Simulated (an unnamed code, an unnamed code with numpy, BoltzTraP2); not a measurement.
# What limits the mobility in AlGaN2

Aim: how strongly do carriers in AlGaN2 couple to the lattice, and what mobility can be expected? The cell was relaxed beforehand at this level; its volume lies 2.5 % under that of the starting entry.

Method: DFT LDA, scalar-relativistic, plane waves, PAW, in the unnamed code.

**1. Set-up**

Symmetry: P3m1, No. 156, trigonal system. The conventional cell has a = 3.119 Å, b = 3.119 Å, c = 5.053 Å, α = 90.00°, β = 90.00°, γ = 120.00°. Al has 4 N at 1.88 to 1.89 Å nearest. Ga has 4 N at 1.92 to 1.94 Å nearest. Nearest to N lie 3 Al at 1.89 Å and 1 Ga at 1.94 Å. Nearest to N lie 1 Al at 1.88 Å and 3 Ga at 1.92 Å. Farther neighbours and most contacts between anions are not listed.

**2. Tight relaxation**

The runs that follow take small differences, which need a base closer to rest than an ordinary relaxation gives.

Input file input.yaml:

```yaml
crystal:
  lattice:
    - [3.119159817, -2.863e-07, 0.0]
    - [-1.5595796606, 2.7012717831, 0.0]
    - [0.0, 0.0, 5.0528881864]
  atoms:
    - { symbol: Al, position: [0.0, 0.0, 0.9994966675] }
    - { symbol: Ga, position: [0.6666666667, 0.3333333333, 0.4971774587] }
    - { symbol: "N", position: [0.6666666667, 0.3333333333, 0.1128620021] }
    - { symbol: "N", position: [0.0, 0.0, 0.6268638718] }
kpoints:
  mp_grid: { grid: [9, 9, 6] }
hamiltonian:
  xc: lda
scf:
  occupations: { method: fixed }
output:
  forces: true
  stress: true
  eigenvalues: true
relax:
  adjacent_minimum: "off"
  f_tol: 0.001
  max_steps: 60
  cell: { stress_tol: 0.01 }
```

Command:

```bash
$ dft run input.yaml --threads 2 --pin off --max-ram 5120MiB --backend cpu --events-out ev --progress --plain --runs-dir out
```

Numbers of over 12 decimals in the logs are rounded to 6 here.

Log:

```text
Engine: dft, aarch64-unknown-linux-gnu
Pseudopotentials: kind: paw
Pseudopotential: Al, paw, valence charge 3, recommended cutoff 420 eV (normal), Al.paw
Pseudopotential: Ga, paw, valence charge 13, recommended cutoff 420 eV (normal), Ga.paw
Pseudopotential: N, paw, valence charge 5, recommended cutoff 420 eV (normal), N.paw
Functional definition: SPW92
  exchange = slater_x
  correlation = pw_c
[...]
cell:  # Å, volume = 42.5740 Å³
    - [3.119154, -2.8627460094341317e-7, 0]
    - [-1.559577, 2.701267, 0]
    - [0, 0, 5.052899]
  atoms:
    - { symbol: Al, position: [-2.7755398570111133e-17, 0, 0.999494] }
    - { symbol: Ga, position: [0.666667, 0.333333, 0.497181] }
    - { symbol: N, position: [0.666667, 0.333333, 0.112868] }
    - { symbol: N, position: [-2.7755228064420175e-17, 0, 0.626858] }
[key lines of the parts left out:]
SCF converged after 4 iterations
Free energy (F): -4971.921736 eV
Fermi energy:    8.549089 eV
P = ⅓ Tr σ = -0.0003 GPa (-0.003 kbar)
```

The job ended after 6.8 s (2 threads of Arm Neoverse V2, shared host; peak memory 0.35 GiB).

Little changed from the start: no atom moved by 0.005 Å and no cell edge by 0.1 %.

This step gave:

- free energy: -4971.9217 eV
- pressure: -2.60e-4 GPa
- energy per atom: -1242.9804 eV
- volume per atom: 10.64 Å³
- VBM k: 0, 0, 0
- CBM k: 0, 0, 0
- gap on the ground-state mesh: 3.086 eV
- direct gap on the ground-state mesh: 3.086 eV

**3. Effective masses**

Central differences along 13 directions give the curvature at each extremum. Two step lengths are used, which the caption names.

Input file input.yaml:

```yaml
crystal:
  lattice:
    - [3.1191540341, -2.863e-07, 0.0]
    - [-1.5595767691, 2.701266775, 0.0]
    - [0.0, 0.0, 5.0528985471]
  atoms:
    - { symbol: Al, position: [0.0, 0.0, 0.9994937143] }
    - { symbol: Ga, position: [0.6666666667, 0.3333333333, 0.4971805413] }
    - { symbol: "N", position: [0.6666666667, 0.3333333333, 0.11286767] }
    - { symbol: "N", position: [0.0, 0.0, 0.6268580745] }
kpoints:
  mp_grid: { grid: [9, 9, 6] }
hamiltonian:
  xc: lda
scf:
  occupations: { method: gaussian, width: 0.01 }
  n_extra_bands: 10
output:
  eigenvalues: true
  eigenstates:
    kpoints:
      - [0.0, 0.0, 0.0]
      - [0.00397143, -0.001985715, 0.0]
      - [0.0, 0.00343936, 0.0]
      - [0.0, 0.0, 0.00643355]
      - [0.002808225, 0.001027882, 0.0]
      - [0.002808226, -0.003836107, 0.0]
      - [0.002808225, -0.001404112, 0.004549207]
      - [0.002808225, -0.001404112, -0.004549207]
      [... 98 more points cut here ...]
checkpoint:
  read: start.run
  write: ck
  compress: false
  write_wavefunctions: false
  write_every: 100000
```

Log:

```text
[...]
Crystal: 4 atoms, lattice volume = 42.574 Å³
Basis set: ecut = 420 eV, 833 PW (Γ)
Bands: 23, of which v1, the nominal top of the filled ones, is band 13 counted from 1 (12 counted from 0)
Symmetry: 6 space group operations
[...]
k-points: 62 of 486 (time reversal used)
[...]
--- Band table (eV; the first three rows and the last of 62) ---
  k-point 0: bands = [... 9 lower, 7.4131, 8.4352, 8.5491, 8.5491, 11.6354, 14.1899, 18.3130, 19.0889, ... 6 higher]
  k-point 1: bands = [... 9 lower, 7.4557, 7.7869, 8.5029, 8.5029, 12.1630, 14.2590, 18.1359, 19.0619, ... 6 higher]
  k-point 2: bands = [... 9 lower, 7.5559, 7.5559, 8.3965, 8.3965, 13.0803, 14.3720, 17.7633, 18.6483, ... 6 higher]
  k-point 61: bands = [... 9 lower, 4.1737, 4.4813, 7.2255, 7.4010, 15.2053, 15.4279, 15.8486, 16.1903, ... 6 higher]
[key lines of the parts left out:]
SCF converged after 6 iterations
Free energy (F): -4971.921736 eV
Fermi energy:    10.092232 eV
```

It took 5.9 s on 2 threads; peak memory 0.35 GiB.

This step gave:

| Item | Value |
| --- | --- |
| gap | 3.086 eV |
| least direct gap at the extrema | 3.086 eV |

Principal masses from central differences at 0.008 and 0.03 1/Å; none where several bands meet, where no mass tensor could be fitted or where the gap at the point is too small for a parabola. Band extrema:

| band | point | k1 | k2 | k3 | valleys in the zone | degeneracy | E - E_VBM (eV) | direct gap there (eV) | m1 (m_e) | m2 (m_e) | m3 (m_e) | DOS mass of one valley (m_e) | conductivity mass (m_e) | non-parabolicity (1/eV) |
| --- | --- | --- | --- | --- | --- | --- | --- | --- | --- | --- | --- | --- | --- | --- |
| conduction | Γ | 0 | 0 | 0 | 1 | 1 | 3.086 | 3.086 | 0.25 | 0.25 | 0.252 | 0.251 | 0.251 | - |
| valence | Γ | 0 | 0 | 0 | 1 | 2 | 0 | 3.086 | - | - | - | - | - | - |

The refined gap is 3.086 eV, within a few meV of the value on the ground-state mesh.

**4. Deformation potentials**

Levels of different cells share no zero. Differences between bands need none; single edges are taken against the potential at the nuclei.

This step: DFT LDA, scalar-relativistic, plane waves, PAW (unnamed code with numpy post-processing).

Numbers from this step:

| Property | Result |
| --- | --- |
| modulus for uniform scaling (Voigt) | 207.4 GPa |
| conduction volume potential | -6.324 eV, from the electrostatic potential at the nuclei |
| valence volume potential | 1.023 eV, from the electrostatic potential at the nuclei |
| longitudinal constants | 382, 382, 402.4 GPa, along x, y and z of the run's Cartesian frame, ions relaxed |
| effective acoustic potentials | 6.59, 3.6 eV, electrons and holes, as the scattering model takes them: the volume part, with a shear part where a uniaxial potential or b and d were obtained; below cubic symmetry the r.m.s. over the strain directions that were run, each counted once |
| bulk modulus | 207.3 GPa |
| volume deformation potential of the gap | -7.347 eV, dE_gap/dlnV |
| pressure coefficient of the gap | 35.8 meV/GPa |

Central differences at +-0.005; hydro per unit volume strain; mean over a degenerate set; potential at the nuclei: smooth potential under a Gaussian of 0.2 Å, mean over atoms; neither reference gives absolute potentials. Deformation, by row:

| strain | band | point | kx (Å⁻¹) | ky (Å⁻¹) | kz (Å⁻¹) | dE/d(strain), from the electrostatic potential at the nuclei (eV) | the same from the deepest semicore band (eV) | lowest branch less the mean (eV) | highest branch less the mean (eV) |
| --- | --- | --- | --- | --- | --- | --- | --- | --- | --- |
| hydro | conduction | Γ | 0 | 0 | 0 | -6.324 | - | - | - |
| hydro | valence | Γ | 0 | 0 | 0 | 1.023 | - | 0 | 0 |
| xx | conduction | Γ | 0 | 0 | 0 | -5.844 | - | - | - |
| xx | valence | Γ | 0 | 0 | 0 | -0.363 | - | -3.314 | 3.314 |
| zz | conduction | Γ | 0 | 0 | 0 | -7.251 | - | - | - |
| zz | valence | Γ | 0 | 0 | 0 | 3.842 | - | 0 | 0 |

One per cent more volume, by uniform scaling, moves the gap of 3.09 eV by -73 meV.

**5. Linear response at Γ**

The response to fields and displacements at Γ gives ε∞, the Born charges and the optical modes.

This step: DFT LDA, scalar-relativistic, plane waves, PAW (unnamed code).

input.yaml, the sections that differ from step 3:

```yaml
scf:
  occupations: { method: fixed }
output:
  eigenvalues: true
phonons:
  method: dfpt
  dielectric: true
  rigid_motions: translations
# crystal, kpoints, hamiltonian: as in step 3
# checkpoint: removed
```

Log:

```text
[...]
Crystal: 4 atoms, lattice volume = 42.574 Å³
Basis set: ecut = 420 eV, 833 PW (Γ), exchange–correlation on 48×48×72 points (8 copies of the dense FFT grid, shifted against one another)
Bands: 17, of which v1, the nominal top of the filled ones, is band 13 counted from 1 (12 counted from 0)
[... 1 set-up line as in the run before ...]
k-points: 140 of 486 (irreducible under 2 space group operations, time reversal used)
[...]
optical modes at Γ + LO–TO along q̂ = [1.0000, 0.0000, 0.0000]:
      ω (cm⁻¹)  modes    IR ((D/Å)²/amu)
[...]
optical modes at Γ + LO–TO along q̂ = [0.0000, 1.0000, 0.0000]:
      ω (cm⁻¹)  modes    IR ((D/Å)²/amu)
[...]
optical modes at Γ + LO–TO along q̂ = [0.0000, 0.0000, 1.0000]:
      ω (cm⁻¹)  modes    IR ((D/Å)²/amu)
[...]
578.26      2            26.0435
        652.92      2            32.1475
        709.99      1             0.6331
        828.37      1            31.9618
[key lines of the parts left out:]
SCF converged after 9 iterations
Free energy (F): -4971.921737 eV
Fermi energy:    8.549085 eV
```

Run time: 1.9 min. Hardware: 2 threads; peak memory 0.98 GiB; 3.7 min of CPU time.

Numbers from this step:

```
point group : 3m
```

ε∞:

```
4.97 0.00 0.00
0.00 4.97 0.00
0.00 0.00 5.14
```

ε₀ (ions relaxed, fixed cell):

```
8.84 0.00 0.00
0.00 8.84 0.00
0.00 0.00 9.95
```

Born charge (rows field, columns displacement) (e), principal values of the symmetric part by kind of site:

| atom | atoms with these values | low | middle | high | mean |
| --- | --- | --- | --- | --- | --- |
| Al1 | 1 | 2.51 | 2.51 | 2.83 | 2.62 |
| Ga2 | 1 | 2.56 | 2.59 | 2.59 | 2.58 |
| N3 | 1 | -2.72 | -2.47 | -2.47 | -2.55 |
| N4 | 1 | -2.67 | -2.64 | -2.64 | -2.65 |

In full for N3:

```
-2.47  0.00  0.00
 0.00 -2.47  0.00
 0.00  0.00 -2.72
```

Transverse modes. Lines of the infrared spectrum (strongest = 100):

| position (cm⁻¹) | label | IR intensity ((D/A)^2/amu), degenerate modes summed, relative |
| --- | --- | --- |
| 185 | E | 0.1 |
| 425 | A1 | 7.6 |
| 578 | E | 81 |
| 605 | A1 | 92 |
| 653 | E | 100 |
| 716 | A1 | 2.9 |

No LO-TO term; unit eigenvectors of the mass-weighted matrix. The modes at Γ (shares of kinetic energy by element, %):

| mode | frequency (cm⁻¹) | symmetry | Al % | Ga % | N % |
| --- | --- | --- | --- | --- | --- |
| 1 | 0.0 | - | 22 | 56 | 22 |
| 2 | 0.0 | - | 22 | 56 | 22 |
| 3 | 0.0 | - | 22 | 56 | 22 |
| 4 | 185.1 | E | 46 | 30 | 24 |
| 5 | 185.1 | E | 46 | 30 | 24 |
| 6 | 424.7 | A1 | 37 | 43 | 20 |
| 7 | 578.3 | E | 0 | 14 | 86 |
| 8 | 578.3 | E | 0 | 14 | 86 |
| 9 | 605.0 | A1 | 40 | 1 | 60 |
| 10 | 652.9 | E | 32 | 0 | 68 |
| 11 | 652.9 | E | 32 | 0 | 68 |
| 12 | 715.5 | A1 | 2 | 0 | 98 |

Displacements in mode 5 (185.1 cm⁻¹), the largest set to 1:
```
Al1  0.00  1.00  0.00
Ga2  0.00 -0.51  0.00
N3   0.00  0.94  0.00
N4   0.00 -0.35  0.00
```

Displacements in mode 12 (715.5 cm⁻¹), the largest set to 1:
```
Al1  0.00  0.00 -0.13
Ga2  0.00  0.00  0.00
N3   0.00  0.00 -0.76
N4   0.00  0.00  1.00
```

The ions raise the dielectric constant from 5.03 to 9.21, as means over the axes. At Γ itself the modes leave out the LO-TO term; with it the longitudinal polar modes lie above their transverse partners.

**6. Polaron and mobility models**

The masses and dielectric data now enter closed formulas: Feynman's polaron for polar coupling, and, with the potentials and the stiffness, relaxation times for acoustic, polar and impurity scattering.

This step: DFT LDA, scalar-relativistic, plane waves, PAW (unnamed code with numpy post-processing).

This step gave:

| Item | Value |
| --- | --- |
| electron hydrogenic level | 40.3 meV, effective-mass donor or acceptor, conductivity mass and static constant |
| electron bohr radius | 19.4 Å |
| Fröhlich estimate of the gap shift | -195.1 meV, zero-point, weak-coupling estimate |

Parabolic valleys; elastic rates added, polar scattering with in-scattering (Rode's ladder). Electrons at 300 K, model:

| n = N_ionised (cm^-3) | mobility (cm²/Vs) | \|S\| (uV/K) | conductivity (S/cm) | power factor (uW/cm K²) |
| --- | --- | --- | --- | --- |
| 1.00e15 | 2020 | 878 | 0.324 | 0.249 |
| 1.00e16 | 1830 | 685 | 2.93 | 1.37 |
| 1.00e17 | 1250 | 500 | 20 | 4.99 |
| 1.00e18 | 561 | 313 | 89.8 | 8.78 |
| 1.00e19 | 247 | 127 | 396 | 6.41 |
| 1.00e20 | 161 | 38 | 2580 | 3.67 |

Parabolic valleys; elastic rates added, polar scattering with in-scattering (Rode's ladder). Holes at 300 K, model:

| n = N_ionised (cm^-3) | mobility (cm²/Vs) | \|S\| (uV/K) | conductivity (S/cm) | power factor (uW/cm K²) |
| --- | --- | --- | --- | --- |
| 1.00e15 | 97.9 | 1187 | 0.0157 | 0.0221 |
| 1.00e16 | 95.8 | 990 | 0.153 | 0.15 |
| 1.00e17 | 85.3 | 798 | 1.37 | 0.87 |
| 1.00e18 | 56.5 | 614 | 9.05 | 3.42 |
| 1.00e19 | 26.3 | 426 | 42.1 | 7.66 |
| 1.00e20 | 16.1 | 219 | 258 | 12.4 |

Isotropic Froehlich model, one effective LO mode; binding, v, w, mass and radius near 0 K, while the mobility takes v and w at 300 K. Polarons, by row:

| carrier | Froehlich alpha | alpha hw (meV) | Feynman binding energy (meV) | v | w | model mass v²/w² (band masses) | radius (Å) | Hellwarth mobility at 300 K (cm²/Vs) |
| --- | --- | --- | --- | --- | --- | --- | --- | --- |
| electron | 0.524 | 53.1 | 53.7 | 3 | 2.88 | 1.09 | 43.3 | 632 |
| hole | 1.4 | 142 | 145 | 3.11 | 2.76 | 1.27 | 9.78 | 28.7 |

300 K, model. The mobility by carriers; values in cm²/Vs:

| carriers (cm^-3) | electron, mobility | hole, mobility |
| --- | --- | --- |
| 1.0e15 | 2020 | 97.9 |
| 1.0e16 | 1830 | 95.8 |
| 1.0e17 | 1250 | 85.3 |
| 1.0e18 | 561 | 56.5 |
| 1.0e19 | 247 | 26.3 |
| 1.0e20 | 161 | 16.1 |

Models at n = N_ionised = 1e16 cm^-3; no intervalley or optical deformation scattering. Electron mobility against temperature; values in cm²/Vs:

| temperature (K) | Hellwarth polaron | acoustic | polar optical | impurity | total |
| --- | --- | --- | --- | --- | --- |
| 100 | 6.1e5 | 89800 | 6.3e6 | 11600 | 8930 |
| 150 | 17500 | 49000 | 1.3e5 | 18200 | 9440 |
| 200 | 3200 | 31800 | 18300 | 25400 | 6340 |
| 300 | 632 | 17300 | 2400 | 41200 | 1830 |
| 400 | 293 | 11300 | 805 | 58700 | 710 |
| 500 | 187 | 8050 | 402 | 77400 | 372 |
| 700 | 113 | 4860 | 178 | 1.2e5 | 169 |

Models at n = N_ionised = 1e16 cm^-3; no intervalley or optical deformation scattering. Table of hole mobility by temperature; values in cm²/Vs:

| temperature (K) | Hellwarth polaron | acoustic | polar optical | impurity | total |
| --- | --- | --- | --- | --- | --- |
| 100 | 27900 | 2350 | 3.4e5 | 3210 | 989 |
| 150 | 803 | 1280 | 7090 | 5270 | 704 |
| 200 | 146 | 829 | 1010 | 7530 | 372 |
| 300 | 28.7 | 451 | 132 | 12600 | 95.8 |
| 400 | 13.3 | 293 | 44.2 | 18200 | 37.2 |
| 500 | 8.53 | 210 | 22.1 | 24300 | 19.6 |
| 700 | 5.19 | 127 | 9.76 | 37700 | 8.98 |

Formulas: α = (e²/4πε₀ħ)(1/ε∞ − 1/ε₀)√(m/2ħω) with the density-of-states mass of one valley; Feynman's variational v and w at temperature (Ōsaka), with Hellwarth's mobility on the conductivity mass; acoustic rate ∝ D² kT g(E)/C; Brooks–Herring impurities; elastic rates added at each energy, and the polar term solved with its in-scattering on Rode's ladder of energies E ± ħω; hydrogenic level 13.6 eV · m/ε₀² on the conductivity mass. The relaxation-time rows were computed again from the same inputs, since a first pass had left out the in-scattering and read low.

The models took:

| Item | Value |
| --- | --- |
| masses from | DFT LDA, scalar-relativistic, plane waves, PAW  |
| coupling from | DFT LDA, scalar-relativistic, plane waves, PAW  |
| ε∞ | 5.027  |
| ε static | 9.207  |
| LO energy | 101.4 meV, effective (Hellwarth-Biaggio B) |
| longitudinal modulus | 388.8 GPa |
| potential reference | electrostatic potential at the nuclei  |
| electron DOS mass | 0.251 m_e, one valley and band |
| electron conductivity mass | 0.251 m_e |
| electron valleys or bands | 1  |
| electron deformation potential | 6.59 eV (0.5 at least) |
| hole DOS mass | 1.78 m_e, one valley and band |
| hole conductivity mass | 1.71 m_e |
| hole valleys or bands | 2  |
| hole deformation potential | 3.6 eV (0.5 at least) |

**7. What came out**

```yaml
electron_polaron: α = 0.524, binding 53.7 meV, Hellwarth mobility (polar modes) 632 cm²/Vs at 300 K
hole_polaron: α = 1.4, binding 145 meV, Hellwarth mobility (polar modes) 28.7 cm²/Vs at 300 K
electron_mobility_model_300_k_1e17_cm_minus3: 1250 cm²/Vs
hole_mobility_model_300_k_1e17_cm_minus3: 85.3 cm²/Vs
electron_hydrogenic_level: 40.3 meV, effective-mass donor or acceptor, conductivity mass and static constant
electron_bohr_radius: 19.4 Å
froehlich_estimate_of_the_gap_shift: -195.1 meV, zero-point, weak-coupling estimate
```

**Reading.** The relaxation-time mobilities include in-scattering, computed again from the inputs after a first pass without it. The electron couples weakly to the polar modes (α under 1), and a band picture holds. The hole couples with intermediate strength, and forms a large polaron of raised mass. The continuum model cannot tell whether a carrier traps itself on a few atoms, as holes do in many halides and oxides. Two models stand side by side: the polaron model dresses the carrier and counts polar modes alone, while the relaxation-time model keeps the bare mass and adds acoustic and impurity scattering, so their mobilities need not agree. Hellwarth's formula also reads low where kT is well under the phonon energy, by about 3kT/2ħω. For electrons at 300 K and 1e16 cm⁻³ the polar optical scattering limits the model's mobility. For holes at 300 K and 1e16 cm⁻³ the polar optical scattering limits the model's mobility. These are closed-form models on parabolic, isotropic bands, good for trends. They leave out intervalley, optical deformation and piezoelectric scattering, so where polar coupling is weak the mobilities can be several times too high, for holes up to ten times. Semilocal functionals usually give gaps that are too small, and light masses that are too light along with them. Spin–orbit coupling is left out, which can shift and split bands of the heavier elements. Heavy hole masses rest on level differences of a few meV, which the changing plane-wave count disturbs at this cutoff; they can be off by a quarter.

[Launcher and loader lines and one remark on files are left out of these logs.]

[Logs are printed without paths, hosts, clocks, repeated set-up lines and the standing remarks that a program may print on its own settings, such as how far it seeks lower states.]

[Hosts, paths, dates, database ids (printed as entryN), source tags and the programs' standing remarks are cut or masked in the printed files.]
